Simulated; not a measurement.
# Bands by layer and vacuum level of bilayer HfNCl, part 3 of 4

Wanted: the bands by layer, the work function or ionisation potential, and valence spectra of bilayer HfNCl.

DFT, PBEsol, plane-wave PAW, default files, scalar-relativistic (the session's first sound run).

So far, gap on the k-mesh (eV): step 3 (relaxing the atoms) 2.20.

### 4. Bands by layer (continued)

Regions along c: top from 19.8 to 26.9 Å, middle from 12.3 to 18.4 Å.

States with weight above 0.08 nearest the zero at K of the zone, within the window kept, -5.7 to 4.8 eV (levels that the program groups as degenerate share a row):

```
E (eV)  weight, total  weight, top  weight, middle
 -3.22           2.00         0.29            1.29
 -3.17           2.00         0.79            0.33
 -2.41           1.00         0.09            0.26
 -2.31           2.00         0.84            0.25
 -2.25           1.00         0.07            0.35
 -1.42           1.00         0.35            0.09
 -1.42           1.00         0.35            0.09
 -1.40           2.00         0.29            0.69
 -0.22           2.00         0.50            0.14
  2.21           2.00         0.50            0.31
```

States with weight above 0.08 nearest the zero at Γ of the zone, within the window kept, -5.7 to 4.8 eV (levels that the program groups as degenerate share a row):

| E (eV) | weight, total | weight, top | weight, middle |
| --- | --- | --- | --- |
| -2.53 | 1.00 | 0.28 | 0.24 |
| -2.08 | 1.00 | 0.22 | 0.45 |
| -1.52 | 2.00 | 0.07 | 1.54 |
| -1.43 | 2.00 | 0.55 | 0.73 |
| -1.39 | 2.00 | 0.94 | 0.10 |
| -1.36 | 2.00 | 0.45 | 0.93 |
| -0.21 | 1.00 | 0.26 | 0.19 |
| 0.00 | 1.00 | 0.23 | 0.26 |
| 3.33 | 2.00 | 0.49 | 0.52 |
| 3.33 | 2.00 | 0.50 | 0.51 |

States with weight above 0.08 nearest the zero at M of the zone, within the window kept, -5.7 to 4.8 eV (levels that the program groups as degenerate share a row):

```csv
E (eV),"weight, total","weight, top","weight, middle"
-2.61,1.00,0.24,0.44
-2.47,1.00,0.30,0.38
-2.35,1.00,0.40,0.11
-2.27,1.00,0.20,0.50
-1.49,1.00,0.28,0.15
-1.32,1.00,0.21,0.26
-0.74,1.00,0.25,0.07
-0.74,1.00,0.25,0.07
-0.69,1.00,0.26,0.17
-0.59,1.00,0.24,0.19
```

The largest force component on a free atom is 0.066 eV/Å. The relaxation held a dispersion term that this run leaves out, so the two needn't agree; the term doesn't enter the levels.

### 5. With spin–orbit coupling

This step: DFT, PBEsol, plane-wave PAW, default files, with spin-orbit coupling.

Spin–orbit coupling splits and shifts levels of heavy atoms, so the bands are solved again with spinors.

input.yaml reads:

```yaml
crystal:
  lattice:
    - [3.5645868965, -3.0e-10, 0.0]
    - [-1.782293448, 3.0870228065, 0.0]
    - [0.0, 0.0, 30.7283645814]
  atoms:
    - { symbol: Cl, position: [0.0, 0.0, 0.7447945795] }
    - { symbol: Hf, position: [0.3333333333, 0.6666666667, 0.6868394016] }
    - { symbol: "N", position: [0.6666666667, 0.3333333333, 0.6726548718] }
    - { symbol: "N", position: [0.3333333333, 0.6666666667, 0.617208587] }
    - { symbol: Hf, position: [0.6666666667, 0.3333333333, 0.6030409667] }
    - { symbol: Cl, position: [0.0, 0.0, 0.5454709503] }
    - { symbol: Cl, position: [0.3333333333, 0.6666666667, 0.4545290497] }
    - { symbol: Hf, position: [0.6666666667, 0.3333333333, 0.3969590333] }
    - { symbol: "N", position: [0.0, 0.0, 0.382791413] }
    - { symbol: "N", position: [0.6666666667, 0.3333333333, 0.3273451282] }
    - { symbol: Hf, position: [0.0, 0.0, 0.3131605984] }
    - { symbol: Cl, position: [0.3333333333, 0.6666666667, 0.2552054205] }
kpoints:
  mp_grid: { grid: [12, 12, 1] }
  band_path:
    path:
      - [0.3333333333333, 0.3333333333333, 0.0]
      - [0.0, 0.0, 0.0]
      - [0.5, 0.0, 0.0]
      - [0.3333333333333, 0.3333333333333, 0.0]
    npoints: 20
scf:
  occupations: { method: fermi_dirac, width: 0.02 }
  n_extra_bands: 24
hamiltonian:
  xc: pbesol
  pseudopotentials: { kind: paw_fr }
output:
  forces: true
  write_potential: true
  volumetric_format: []
  fatbands: true
magnetization:
  noncollinear: true
  spin_orbit: true
```

Launch:

```bash
$ dft run input.yaml --threads 4 --pin off --max-ram 14336MiB --backend cpu --events-out ev --progress --plain --runs-dir out
```

Numbers of over 12 decimals in the logs are rounded to 6 here.

Log:

```text
[...]
non-collinear run that drives no moment, with spin-orbit: no starting moment large enough to seed its density (crystal.atoms[].spin), no starting occupations that ask for one, no magnetisation constraint and no magnetic field, so the semilocal B_xc is pinned to zero
Crystal: 12 atoms, lattice volume = 338.134 Å³
Basis set: ecut = 420 eV, 6529 PW (Γ), exchange–correlation on 48×48×432 points (8 copies of the dense FFT grid, shifted against one another)
Bands: 176, of which v1, the nominal top of the filled ones, is band 152 counted from 1 (151 counted from 0)
Symmetry: 12 space group operations + 12 with time reversal
[...]
k-points: 19 of 144
Projection manifold: j_resolved (fully-relativistic pseudo-atomic orbitals)
[...]
SCF iter   1: F=—  HF=-68258.710445 eV  |F-HF|=—  |Δ(HF+E_count)|=         —  Δρ=1.04e-1  dr2=5.24e1  dr2_m=0.00e0 (ungated)  ethr=3.10e-3  |M|=0.00e0 ∫|m|=0.00e0 μB  |m|>n=0.0e0 m-floor=0.0e0 τ_xc=0.0e0  β_m=0.30  ⟨swp⟩=6.9  Hψ=8285  notcnv=0  defer=28
[...]
spin=Noncollinear: Resta preconditioning applied to the charge; magnetization (m_x, m_y, m_z) channels mix plain (no charge-response kernel on spin).
SCF iter   2: F=—  HF=-68247.077756 eV  |F-HF|=—  |Δ(HF+E_count)|=    1.16e1  Δρ=3.90e-2  dr2=8.13e0  dr2_m=0.00e0 (ungated)  ethr=3.10e-3  |M|=0.00e0 ∫|m|=0.00e0 μB  |m|>n=0.0e0 m-floor=0.0e0 τ_xc=0.0e0  β_m=0.38  ⟨swp⟩=3.0  Hψ=3192  notcnv=0  defer=324
[...]
SCF iter  11: F=-68245.044422 eV  HF=-68245.044422 eV  |F-HF|=1.39e-8  |Δ(HF+E_count)|=   1.42e-7  Δρ=2.56e-6  dr2=1.65e-8  dr2_m=0.00e0 (ungated)  ethr=6.58e-11  |M|=0.00e0 ∫|m|=0.00e0 μB  |m|>n=0.0e0 m-floor=0.0e0 τ_xc=0.0e0  ⟨swp⟩=23.2  Hψ=17022  notcnv=0
SCF 1 converged in 11 iterations: F = -68245.044422 eV  dr2 = 1.65e-8
[...]
SCF converged after 11 iterations
Magnetization: |M| = 0.0000 μB,  M = (+0.0000, +0.0000, +0.0000) μB
Absolute magnetization: 0.0000 μB (∫|m|)
  site 0: m = (+0.0000, +0.0000, +0.0000) μB, |m| = 0.0000 μB  (R = 1.12 Å)
  site 1: m = (+0.0000, +0.0000, +0.0000) μB, |m| = 0.0000 μB  (R = 0.87 Å)
  site 2: m = (+0.0000, +0.0000, +0.0000) μB, |m| = 0.0000 μB  (R = 0.87 Å)
  site 3: m = (+0.0000, +0.0000, +0.0000) μB, |m| = 0.0000 μB  (R = 0.87 Å)
  site 4: m = (+0.0000, +0.0000, +0.0000) μB, |m| = 0.0000 μB  (R = 0.87 Å)
  site 5: m = (+0.0000, +0.0000, +0.0000) μB, |m| = 0.0000 μB  (R = 1.12 Å)
  site 6: m = (+0.0000, +0.0000, +0.0000) μB, |m| = 0.0000 μB  (R = 1.12 Å)
  site 7: m = (+0.0000, +0.0000, +0.0000) μB, |m| = 0.0000 μB  (R = 0.87 Å)
  site 8: m = (+0.0000, +0.0000, +0.0000) μB, |m| = 0.0000 μB  (R = 0.87 Å)
  site 9: m = (+0.0000, +0.0000, +0.0000) μB, |m| = 0.0000 μB  (R = 0.87 Å)
  site 10: m = (+0.0000, +0.0000, +0.0000) μB, |m| = 0.0000 μB  (R = 0.87 Å)
  site 11: m = (+0.0000, +0.0000, +0.0000) μB, |m| = 0.0000 μB  (R = 1.12 Å)
Free energy (F): -68245.044422 eV
[...]
Internal energy: -68245.044422 eV  (E = F + TS)
E sigma→0 (E₀):  -68245.044422 eV
Fermi energy:    4.907387 eV
[...]
--- Forces (eV/Å), atoms counted from 1 ---
  atom   1  Cl     0.00000000     0.00000000     0.04722399
  atom   2  Hf     0.00000000     0.00000000     0.04275694
  atom   3  N     -0.00000000    -0.00000000     0.00901607
  atom   4  N      0.00000000     0.00000000     0.01291282
  atom   5  Hf    -0.00000000    -0.00000000     0.04121749
  atom   6  Cl    -0.00000000    -0.00000000     0.01139028
  atom   7  Cl     0.00000000     0.00000000    -0.01139028
  atom   8  Hf     0.00000000     0.00000000    -0.04121749
  atom   9  N     -0.00000000    -0.00000000    -0.01291282
  atom  10  N      0.00000000     0.00000000    -0.00901607
  atom  11  Hf    -0.00000000    -0.00000000    -0.04275694
  atom  12  Cl    -0.00000000    -0.00000000    -0.04722399
  max |Σ_I F_I| component: 4.39e-17 eV/Å
--- Band table (eV; the first three rows and the last of 19) ---
  k-point 0: bands = [... 148 lower, 3.6156, 3.6156, 3.8221, 3.8221, 7.0878, 7.0878, 7.0885, 7.0885, ... 20 higher]
  k-point 1: bands = [... 148 lower, 3.6458, 3.6458, 3.7726, 3.7726, 7.1598, 7.1598, 7.1672, 7.1672, ... 20 higher]
  k-point 2: bands = [... 148 lower, 3.5613, 3.5613, 3.5842, 3.5842, 7.3040, 7.3040, 7.3391, 7.3391, ... 20 higher]
  k-point 18: bands = [... 148 lower, 3.6080, 3.6080, 3.6081, 3.6081, 6.0121, 6.0121, 6.0124, 6.0124, ... 20 higher]
```

Elapsed: 9.9 min, on 4 threads of Arm Neoverse V2, shared host; peak memory 5.2 GiB; 39 min of CPU time.

Numbers from this step:

```
free energy                                                         : -68245.0444 eV
Fermi energy                                                        : 4.907 eV
gap on the k-mesh                                                   : 2.190 eV
gap on the path                                                     : 2.190 eV
least direct gap on the path                                        : 2.404 eV
valence top on path                                                 : 0 eV
ionisation potential, upper face                                    : 6.555 eV
upper vacuum level less the lowest empty level (Kohn–Sham affinity) : 4.365 eV
ionisation potential, lower face                                    : 6.555 eV
```

The electronic bands at the labelled points (eV, zero at the valence-band maximum; v1 is the highest filled band, c1 the lowest empty one):

```csv
point,v4,v3,v2,v1,c1,c2,c3,c4
K,-0.21,-0.21,-0.21,-0.21,2.19,2.19,2.19,2.19
halfway,-0.58,-0.58,-0.50,-0.50,3.51,3.51,3.55,3.55
Γ,-0.21,-0.21,0.00,0.00,3.27,3.27,3.27,3.27
halfway,-0.50,-0.50,-0.44,-0.44,3.67,3.67,3.71,3.71
M,-0.65,-0.65,-0.57,-0.57,3.38,3.38,3.43,3.43
halfway,-0.43,-0.43,-0.43,-0.43,2.63,2.63,2.63,2.63
K,-0.21,-0.21,-0.21,-0.21,2.19,2.19,2.19,2.19
```

Side by side:

```csv
quantity,this run,base run,difference
"ionisation potential, upper face (eV)",6.5551,6.5599,-0.00480
upper vacuum level less the lowest empty level (Kohn–Sham affinity) (eV),4.3651,4.3554,0.00970
gap on the k-mesh (eV),2.1899,2.2045,-0.0146
```

On this path the gap is indirect, 2.19 eV, with the valence top at Γ and the conduction bottom at K. The least direct gap is 2.40 eV.

### 6. Before relaxation

This step: DFT, PBEsol, plane-wave PAW, default files, scalar-relativistic.

The unrelaxed cell shows how much of the result comes from relaxation.

input.yaml reads:

```yaml
crystal:
  lattice:
    - [3.564586897, 0.0, 0.0]
    - [-1.782293448, 3.087022806, 0.0]
    - [0.0, 0.0, 30.7283645814]
  atoms:
    - { symbol: Cl, position: [0.0, 0.0, 0.755925833] }
    - { symbol: Hf, position: [0.333333333, 0.666666667, 0.69719546] }
    - { symbol: "N", position: [0.666666667, 0.333333333, 0.682748798] }
    - { symbol: "N", position: [0.333333333, 0.666666667, 0.627165443] }
    - { symbol: Hf, position: [0.666666667, 0.333333333, 0.612718782] }
    - { symbol: Cl, position: [0.0, 0.0, 0.553988409] }
    - { symbol: Cl, position: [0.333333333, 0.666666667, 0.446011591] }
    - { symbol: Hf, position: [0.666666667, 0.333333333, 0.387281218] }
    - { symbol: "N", position: [0.0, 0.0, 0.372834557] }
    - { symbol: "N", position: [0.666666667, 0.333333333, 0.317251202] }
    - { symbol: Hf, position: [0.0, 0.0, 0.30280454] }
    - { symbol: Cl, position: [0.333333333, 0.666666667, 0.244074167] }
kpoints:
  mp_grid: { grid: [12, 12, 1] }
scf:
  occupations: { method: fermi_dirac, width: 0.02 }
  n_extra_bands: 12
hamiltonian:
  xc: pbesol
  pseudopotentials: { kind: paw }
output:
  forces: true
  write_potential: true
  volumetric_format: []
  dos:
    projected: true
    de: 0.05
    e_range: [-30, 12]
    method: { smearing: { sigma: 0.12, scheme: gaussian } }
  eigenstates:
    kpoints:
      - [0.33333333, 0.33333333, 0.0]
      - [0.3125, 0.3125, 0.0]
      - [0.29166667, 0.29166667, 0.0]
      - [0.27083333, 0.27083333, 0.0]
      - [0.25, 0.25, 0.0]
      - [0.22916667, 0.22916667, 0.0]
      # [... 30 more points ...]
      - [0.375, 0.25, 0.0]
      - [0.35416667, 0.29166667, 0.0]
    e_range: [-8.0, 6.0]
    unfold:
      supercell_matrix: [[1, 0, 0], [0, 1, 0], [0, 0, 1]]
      layers:
        axis: 3
        edges: [0.113901, 0.345043, 0.39903, 0.60097, 0.654956, 0.886098]
```

Log:

```text
[...]
Crystal: 12 atoms, lattice volume = 338.134 Å³
Basis set: ecut = 420 eV, 6529 PW (Γ), exchange–correlation on 48×48×432 points (8 copies of the dense FFT grid, shifted against one another)
Bands: 88, of which v1, the nominal top of the filled ones, is band 76 counted from 1 (75 counted from 0)
Symmetry: 12 space group operations
[...]
k-points: 19 of 144
[...]
SCF iter   1: F=—  HF=-68172.293106 eV  |F-HF|=—  |Δ(HF+E_count)|=         —  Δρ=7.27e-3  dr2=3.77e-1  ethr=1.77e-3  ⟨swp⟩=7.4  Hψ=6507  notcnv=0  defer=8
[...]
SCF iter   9: F=-68172.220097 eV  HF=-68172.220097 eV  |F-HF|=2.21e-8  |Δ(HF+E_count)|=   8.39e-8  Δρ=2.34e-6  dr2=2.60e-8  ethr=6.58e-11  ⟨swp⟩=8.4  Hψ=14013  notcnv=0
SCF 1 converged in 9 iterations: F = -68172.220097 eV  dr2 = 2.60e-8
[...]
SCF converged after 9 iterations
Free energy (F): -68172.220097 eV
[...]
Internal energy: -68172.220097 eV  (E = F + TS)
E sigma→0 (E₀):  -68172.220097 eV
Fermi energy:    4.865230 eV
[...]
--- Forces (eV/Å), atoms counted from 1 ---
  atom   1  Cl    -0.00000000    -0.00000000    -0.13305838
  atom   2  Hf    -0.00000000    -0.00000000     0.03220278
  atom   3  N      0.00000000     0.00000000     0.02592544
  atom   4  N     -0.00000000    -0.00000000    -0.02684094
  atom   5  Hf     0.00000000     0.00000000    -0.02954273
  atom   6  Cl     0.00000000     0.00000000     0.14683891
  atom   7  Cl    -0.00000000    -0.00000000    -0.14683891
  atom   8  Hf    -0.00000000     0.00000000     0.02954273
  atom   9  N      0.00000000     0.00000000     0.02684094
  atom  10  N     -0.00000000    -0.00000000    -0.02592544
  atom  11  Hf     0.00000000     0.00000000    -0.03220278
  atom  12  Cl     0.00000000     0.00000000     0.13305838
  max |Σ_I F_I| component: 1.76e-16 eV/Å
--- Band table (eV; the first three rows and the last of 19) ---
  k-point 0: bands = [... 72 lower, 2.4802, 2.4802, 3.6200, 3.7497, 7.1336, 7.1336, 7.1338, 7.1338, ... 8 higher]
  k-point 1: bands = [... 72 lower, 2.4623, 2.4852, 3.6374, 3.7194, 7.1876, 7.1909, 7.1915, 7.2056, ... 8 higher]
  k-point 2: bands = [... 72 lower, 2.4063, 2.4336, 3.5341, 3.5570, 7.2890, 7.3254, 7.3294, 7.3342, ... 8 higher]
  k-point 18: bands = [... 72 lower, 2.3805, 2.3805, 3.5405, 3.5405, 5.9914, 5.9914, 7.2121, 7.2121, ... 8 higher]
```

It took 26 s on 4 threads; peak memory 1.4 GiB; 1.7 min of CPU time.

This step gave:

```yaml
free_energy: -68172.2201 eV
fermi_energy: 4.865 eV
gap_on_the_k_mesh: 2.242 eV
ionisation_potential_upper_face: 6.647 eV
upper_vacuum_level_less_the_lowest_empty_level_kohn_sham_affinity: 4.405 eV
ionisation_potential_lower_face: 6.647 eV
```

A(k,E), total over k along the path and E. Zero: valence-band maximum.

Ten even steps from '_' (0.1 eV⁻¹) to '@' (11.4 eV⁻¹), each cell a mean:
```
________::--======----++****==--::::----------==++--________
____..::::::----------::::::--------==++++==::::..::::..____
::::..__..::::--==++++******++++++==::____..::::..____::::::
______::..______________________________________..::..______
::::::______________________________________________..::::::
____________________________________________________________
____________________________________________________________
____________________________________________________________
____________________________________________________________
::::::..______..::::::::::::::::::::..______________..::::::
____..::--::::..__________________..::::--==++++++++==..____
==----------::::::--++##@@@@**----::--------::::::....::--==
::--++++****######**##==::--**######**==::........::==++--::
++++==----------==++--::::::--====--==**%%%%****++++----++++
::....::----==++==::..__..__..::==++==::::--++****++==::::::
**##%%##++++====--==**######**++--==++++++==------++**####**
##**++++**##**++++****++##**++****++++**##**++++++********##
==--==----------====++++==++++==------::::::--------------==
::--------::::::::..____________::::::::______________::--::
________________________________________::::::::::::::______
____________________________________________________________
____________________________________________________________
```
Columns: k along the path (Å⁻¹) from 0 to 2.78; rows upwards: E (eV) from -6.58 to 4.73.

Peaks of A(k,E) at the labelled points: for each region the eleven nearest the zero at most, each over 6 % of that point's highest, and the highest may be left out; weight and spread sum the levels within three half widths or 0.3 eV, so near peaks share levels. Peaks of the spectral function, the first 40 of 91 rows:

| point | weight on | E (eV) | A (1/eV) | weight near the peak | rms spread of levels (eV) |
| --- | --- | --- | --- | --- | --- |
| K | total | -4.54 | 16.03 | 4 | 0.008 |
| K | total | -3.84 | 10.54 | 6 | 0.103 |
| K | total | -3.64 | 15.66 | 6 | 0.103 |
| K | total | -3.08 | 15.9 | 4 | 0.014 |
| K | total | -2.28 | 14.94 | 4 | 0.024 |
| K | total | -1.36 | 16.07 | 4 | 0.001 |
| K | total | -0.2 | 8.077 | 2 | 0 |
| K | total | 2.24 | 7.994 | 2 | 0 |
| K | total | 3.46 | 8 | 2 | 0 |
| K | top | -4.54 | 3.957 | 0.991 | 0.009 |
| K | top | -3.84 | 2.632 | 1.496 | 0.101 |
| K | top | -3.64 | 4.016 | 1.496 | 0.101 |
| K | top | -3.08 | 4.057 | 1.017 | 0.014 |
| K | top | -2.26 | 3.916 | 0.998 | 0.014 |
| K | top | -1.36 | 4.006 | 0.998 | 0.001 |
| K | top | -0.2 | 2.019 | 0.5 | 0 |
| K | top | 2.24 | 1.992 | 0.498 | 0 |
| K | top | 3.46 | 2.006 | 0.501 | 0 |
| K | middle | -4.54 | 4.924 | 1.225 | 0.006 |
| K | middle | -3.64 | 6.424 | 1.893 | 0.056 |
| K | middle | -3.1 | 6.665 | 1.691 | 0.014 |
| K | middle | -2.26 | 2.92 | 0.793 | 0.028 |
| K | middle | -1.36 | 2.556 | 0.632 | 0.001 |
| K | middle | 2.24 | 0.717 | 0.177 | 0 |
| K | middle | 3.46 | 0.986 | 0.245 | 0 |
| Γ | total | -4.02 | 19.63 | 6 | 0.071 |
| Γ | total | -3.68 | 6.611 | 6 | 0.105 |
| Γ | total | -3.4 | 20.49 | 6 | 0.105 |
| Γ | total | -2.44 | 4.686 | 2 | 0.135 |
| Γ | total | -2.18 | 4.678 | 2 | 0.135 |
| Γ | total | -1.3 | 27.64 | 8 | 0.032 |
| Γ | total | -0.12 | 5.322 | 2 | 0.065 |
| Γ | total | 0 | 5.291 | 2 | 0.065 |
| Γ | total | 3.38 | 16.11 | 4 | 0 |
| Γ | total | 3.82 | 8.699 | 2 | 0 |
| Γ | total | 4.56 | 16.45 | 6 | 0.129 |
| Γ | top | -4.02 | 4.987 | 1.469 | 0.063 |
| Γ | top | -3.68 | 1.822 | 1.535 | 0.111 |
| Γ | top | -3.4 | 5.101 | 1.535 | 0.111 |
| Γ | top | -2.44 | 1.247 | 0.499 | 0.134 |

The planar mean, electrostatic potential oscillates, so the rows of the table below give means over windows of 2.42 Å about each position, cut where the curve ends. Its maxima inside the range that stand out by 2 % of the span (Å: eV): 8.3: -1.29, 10.7: 1.16, 12.9: -1.28, 15.4: 6.40, 17.8: -1.28, 20.1: 1.16, 22.5: -1.29. Its minima: 7.5: -5.17, 9.5: -14.2, 11.7: -14.3, 13.7: -5.17, 17.1: -5.17, 19.1: -14.3, 21.2: -14.2, 23.2: -5.17.

From the valence-band maximum. Table of planar mean, electrostatic potential by z; means over each step:

```
z (Å)  planar mean, electrostatic potential (eV)
 1.21                                       6.65
 3.63                                       6.65
 6.05                                       4.77
 8.47                                      -6.39
10.89                                      -7.34
13.31                                      -3.34
15.73                                       3.76
18.15                                      -6.97
20.57                                      -7.08
22.99                                      -2.45
25.41                                       6.46
27.83                                       6.65
30.25                                       6.65
```

Levels are drawn here with a half width of 0.08 eV, so heights of A(k,E) don't compare between steps with other widths.

The two runs compared:

```csv
quantity,this run,base run,difference
"ionisation potential, upper face (eV)",6.6466,6.5599,0.0867
upper vacuum level less the lowest empty level (Kohn–Sham affinity) (eV),4.405,4.3554,0.0496
gap on the k-mesh (eV),2.2417,2.2045,0.0372
```

One result that differs is the gap on the k-mesh, 2.24 eV against 2.20 eV.

(Continued in part 4 of 4.)

[Logs are printed without paths, hosts, clocks, repeated set-up lines and the standing remarks that a program may print on its own settings, such as how far it seeks lower states.]

[Hosts, paths, dates, database ids (printed as entryN), source tags and the programs' standing remarks are cut or masked in the printed files.]

[Maps of the electrostatic potential energy from the program leave out the sawtooth potential of an applied field or a dipole correction, so their vacuum need not be flat; work functions include it.]
